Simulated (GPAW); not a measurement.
# How LiF (Griceite) absorbs and reflects light

Wanted: where LiF (Griceite) starts to absorb, how strongly, and its refractive index.

Program: GPAW 26.7.0. Level of theory: DFT, PBE, plane-wave PAW (GPAW data sets), scalar-relativistic, RPA, optical limit. Results are calculated unless marked as measured.

This is a report of a sequence of runs, with most program output left out.

## (1) The structure

Symmetry: Fm-3m, No. 225, cubic system. The conventional cell has a = 4.028 Å, b = 4.028 Å, c = 4.028 Å, α = 90.00°, β = 90.00°, γ = 90.00°. Nearest to F lie 6 Li at 2.01 Å. Li has 6 F at 2.01 Å nearest. Farther neighbours and most contacts between anions are not listed.

## (2) Ground state

First the ground state: is it a metal or has it a gap?

This step: DFT, PBE, plane-wave PAW (GPAW data sets), scalar-relativistic, ground state (GPAW 26.7.0).

gs.py

```python
from ase import Atoms
from ase.dft.bandgap import bandgap
from gpaw import GPAW, PW, FermiDirac

atoms = Atoms(['F', 'Li'],
              cell=[[0.000000000000, 2.014000000000, 2.014000000000],
                    [2.014000000000, 0.000000000000, 2.014000000000],
                    [2.014000000000, 2.014000000000, 0.000000000000]],
              scaled_positions=[[0.500000000000, 0.500000000000, 0.500000000000],
                                [0.000000000000, 0.000000000000, 0.000000000000]],
              pbc=[True, True, True])
atoms.calc = GPAW(mode=PW(500), xc='PBE', kpts={'size': (10, 10, 10), 'gamma': True},
                  occupations=FermiDirac(0.05), maxiter=150, txt='gs.txt')
print('energy (eV)', atoms.get_potential_energy())
print('Fermi level (eV)', atoms.calc.get_fermi_level())
print('valence electrons', atoms.calc.get_number_of_electrons())
print('gap (eV)', bandgap(atoms.calc, output=None)[0])
print('direct gap (eV)', bandgap(atoms.calc, direct=True, output=None)[0])
atoms.calc.write('gs.gpw')
```

Command:

```sh
$ OMP_NUM_THREADS=1 python gs.py
```

It took 4.5 s on 1 thread of Intel Xeon Platinum 8488C (Sapphire Rapids), shared host; peak memory 0.13 GiB.

Numbers from this step:

| Item | Value |
| --- | --- |
| energy | -9.421 eV |
| Fermi energy | 2.919 eV |
| gap on the k-mesh | 9.061 eV |
| direct gap on the mesh | 9.063 eV |
| electrons | 8 |

There is a gap, 9.06 eV on this mesh (points off the mesh can give less), so no carriers' term is needed.

## (3) Bands for the response

The response needs many more empty bands than the density does.

This step: DFT, PBE, plane-wave PAW (GPAW data sets), scalar-relativistic, bands at fixed density (GPAW 26.7.0).

nscf.py

```python
from ase.dft.bandgap import bandgap
from gpaw import GPAW, FermiDirac

calc = GPAW('gs.gpw').fixed_density(kpts={'size': (15, 15, 15), 'gamma': True}, nbands=21, convergence={'bands': 15},
                                    occupations=FermiDirac(0.001), txt='nscf.txt')
print('gap (eV)', bandgap(calc, output=None)[0])
print('direct gap (eV)', bandgap(calc, direct=True, output=None)[0])
print('top band over the Fermi level (eV)', min(calc.get_eigenvalues(kpt=k)[14] for k in range(len(calc.get_ibz_k_points()))) - calc.get_fermi_level())
calc.write('full.gpw', mode='all')
```

Command:

```sh
$ OMP_NUM_THREADS=1 python nscf.py
```

Wall time 10 s (1 thread); peak memory 0.16 GiB.

## (4) Dielectric function, RPA

Local fields let the induced charge screen the field inside the cell, which as a rule lowers ε, most along directions where the density is uneven.

This step: DFT, PBE, plane-wave PAW (GPAW data sets), scalar-relativistic, RPA, optical limit (GPAW 26.7.0).

df.py

```python
from gpaw.response.df import DielectricFunction

df = DielectricFunction('full.gpw', frequencies={'type': 'nonlinear', 'domega0': 0.03, 'omega2': 8},
                        ecut=50,
                        eta=0.15,
                        nbands=15,
                        txt='df.txt')
for direction in ['x']:
    df.get_dielectric_function(xc='RPA', direction=direction, filename=f'df_{direction}.csv')
```

Command:

```sh
$ OMP_NUM_THREADS=1 python df.py
```

It took 3 s on 1 thread; peak memory 0.18 GiB.

Numbers from this step:

| Item | Value |
| --- | --- |
| electronic dielectric constant ε∞, mean over x, y and z (by symmetry where fewer were run) | 1.928 |
| main peak of Im epsilon, first axis | 11.26 eV |

Some rows of df_x.csv (energy; Re and Im without local fields; Re and Im with them):

```text
0.000000, 1.994725, -0.000000, 1.927558, -0.000000
0.429336, 1.995558, 0.000583, 1.928339, 0.000546
0.878195, 1.998222, 0.001201, 1.930837, 0.001126
1.347938, 2.003017, 0.001868, 1.935335, 0.001752
1.840057, 2.010331, 0.002601, 1.942199, 0.002442
2.356191, 2.020676, 0.003426, 1.951911, 0.003218
2.898142, 2.034734, 0.004378, 1.965122, 0.004116
3.467895, 2.053448, 0.005509, 1.982727, 0.005186
4.067647, 2.078153, 0.006899, 2.006002, 0.006506
4.699832, 2.110821, 0.008683, 2.036839, 0.008205
5.367152, 2.154514, 0.011093, 2.078190, 0.010514
6.072622, 2.214327, 0.014586, 2.134994, 0.013881
6.819608, 2.299621, 0.020182, 2.216389, 0.019315
7.611886, 2.430542, 0.030780, 2.342205, 0.029709
8.453705, 2.666465, 0.060288, 2.571543, 0.059063
9.349861, 3.109989, 0.434482, 3.005229, 0.438346
10.305790, 3.282610, 0.979519, 3.145292, 0.980532
11.327680, 2.360790, 2.376666, 2.207643, 2.324529
12.422601, 1.266301, 1.670590, 1.124011, 1.605576
13.598673, 1.154279, 1.009341, 1.007415, 0.937028
```

Values under the direct gap are tails of Lorentzian lines. Table of Im ε, E ∥ x by photon energy; read off at these points:

photon energy (eV), Im ε, E ∥ x and a bar:
```
     0.00       0.00 
     0.50       0.00 
     1.00       0.00 
     1.50       0.00 
     2.00       0.00 
     2.50       0.00 
     3.00       0.00 
     3.50       0.01 
     4.00       0.01 
     4.50       0.01 
     5.00       0.01 
     5.50       0.01 
     6.00       0.01 
     6.50       0.02 
     7.00       0.02 
     7.50       0.03 
     8.00       0.04 
     8.50       0.06 #
     9.00       0.17 ##
     9.50       0.54 #######
    10.00       0.91 ###########
    10.50       1.29 ################
    11.00       2.16 ###########################
    11.25       2.37 ##############################
    11.50       2.26 #############################
    12.00       1.95 #########################
    12.50       1.47 ###################
    13.00       1.30 ################
    13.50       1.07 #############
```

Table of Re ε, E ∥ x by photon energy:

```tsv
photon energy (eV)	Re ε, E ∥ x
0.0	1.93
0.5	1.93
1.0	1.93
1.5	1.94
2.0	1.94
2.5	1.96
3.0	1.97
3.5	1.98
4.0	2.00
4.5	2.03
5.0	2.05
5.5	2.09
6.0	2.13
6.5	2.18
7.0	2.24
7.5	2.32
8.0	2.43
8.5	2.59
9.0	2.87
9.5	3.04
10.0	3.07
10.5	3.15
11.0	2.96
11.5	2.01
12.0	1.46
12.5	1.20
13.0	1.15
13.5	0.922
```

The loss function −Im 1/ε at q → 0, E ∥ x has structure finer than the step of the table below, so its rows give means over 0.5 eV, whole bins alone (the curve runs from 0 to 14.0 eV). Peaks (eV: height): 13.51: 0.538.

Values under the direct gap are tails of Lorentzian lines. Loss function −Im 1/ε at q → 0, E ∥ x against energy loss; means over each step:

energy loss (eV), loss function −Im 1/ε at q → 0, E ∥ x and a bar:
```
      0.5      0.000 
      1.0      0.000 
      1.5      0.001 
      2.0      0.001 
      2.5      0.001 
      3.0      0.001 
      3.5      0.001 
      4.0      0.002 
      4.5      0.002 
      5.0      0.002 
      5.5      0.003 
      6.0      0.003 
      6.5      0.004 
      7.0      0.004 
      7.5      0.005 
      8.0      0.007 
      8.5      0.010 #
      9.0      0.023 #
      9.5      0.057 ###
     10.0      0.084 #####
     10.5      0.107 #######
     11.0      0.159 ##########
     11.5      0.251 ###############
     12.0      0.321 ####################
     12.5      0.391 ########################
     13.0      0.425 ##########################
     13.5      0.487 ##############################
```

The refractive index n and extinction k by photon energy:

```tsv
photon energy (eV)	n	k
0.0	1.39	0
0.5	1.39	2.3e-4
1.0	1.39	4.6e-4
1.5	1.39	7.0e-4
2.0	1.39	9.6e-4
2.5	1.40	0.00123
3.0	1.40	0.00153
3.5	1.41	0.00186
4.0	1.42	0.00224
4.5	1.42	0.00268
5.0	1.43	0.00320
5.5	1.44	0.00383
6.0	1.46	0.00462
6.5	1.48	0.00565
7.0	1.50	0.00705
7.5	1.52	0.00911
8.0	1.56	0.0125
8.5	1.61	0.0194
9.0	1.70	0.0497
9.5	1.75	0.154
10.0	1.77	0.256
10.5	1.81	0.357
11.0	1.82	0.593
11.5	1.59	0.711
12.0	1.39	0.698
12.5	1.24	0.590
13.0	1.20	0.541
13.5	1.08	0.494
```

Values under the direct gap are tails of Lorentzian lines. Im ε, E ∥ x against photon energy; read off at these points:

```tsv
photon energy (eV)	without local fields	with local fields
0.00	0	0
0.50	6.8e-4	6.4e-4
1.00	0.00137	0.00129
1.50	0.00209	0.00196
2.00	0.00285	0.00268
2.50	0.00367	0.00345
3.00	0.00457	0.00430
3.50	0.00558	0.00525
4.00	0.00673	0.00635
4.50	0.00808	0.00763
5.00	0.00969	0.00916
5.50	0.0117	0.0111
6.00	0.0142	0.0135
6.50	0.0175	0.0167
7.00	0.0220	0.0211
7.50	0.0288	0.0277
8.00	0.0401	0.0389
8.50	0.0636	0.0624
9.00	0.169	0.169
9.50	0.536	0.540
10.00	0.900	0.907
10.50	1.29	1.29
11.00	2.19	2.16
11.25	2.42	2.37
11.50	2.31	2.26
12.00	2.01	1.95
12.50	1.53	1.47
13.00	1.37	1.30
13.50	1.14	1.07
```

From ε follow the optical constants at some laser and lamp lines:

```tsv
wavelength (nm)	n	k	R (%)	1/α
800	1.39	0.001	2.7	87 µm
633	1.39	0.001	2.7	54 µm
532	1.40	0.001	2.7	37 µm
450	1.40	0.001	2.8	26 µm
405	1.40	0.002	2.8	21 µm
248	1.43	0.003	3.2	6.2 µm
193	1.47	0.005	3.7	2.8 µm
```

Below the direct gap, k and the depth come from the tails of the Lorentzian lines, not from transitions.

## (5) Outcome

| Property | Result |
| --- | --- |
| electronic dielectric constant ε∞, mean over x, y and z (by symmetry where fewer were run) (RPA) | 1.93 |
| main peak of Im epsilon, first axis | 11.3 eV |

What this shows: At this level (PBE, RPA) LiF has ε∞ = 1.93 and n = 1.39 at 1550 nm, and Im ε peaks at 11.3 eV. On the mesh the gap is 9.06 eV and the least direct gap 9.06 eV. Local fields change the static value along x from 1.99 to 1.93 (-3 %). Distinct maxima of Im ε, read by a parabola through the highest points, lie at 11.26 eV (2.4) and 12.72 eV (1.6). Excitons and phonon-assisted transitions are missing; PBE gaps are as a rule too small, which pulls the onset down and ε∞ up. The sum runs over mesh points, so small or evenly spaced maxima can still be ripples of the mesh. In this version of GPAW the matrix elements of the optical limit are incomplete, which can lower ε − 1 by up to a tenth where first-row anions or d states rule, and shift it by more in d metals.

[Machine, clock and banner lines and Python warnings are left out of the logs.]

[Logs are printed without paths, hosts, clocks, repeated set-up lines and the standing remarks that a program may print on its own settings, such as how far it seeks lower states.]

[Hosts, paths, dates, database ids (printed as entryN), source tags and the programs' standing remarks are cut or masked in the printed files.]
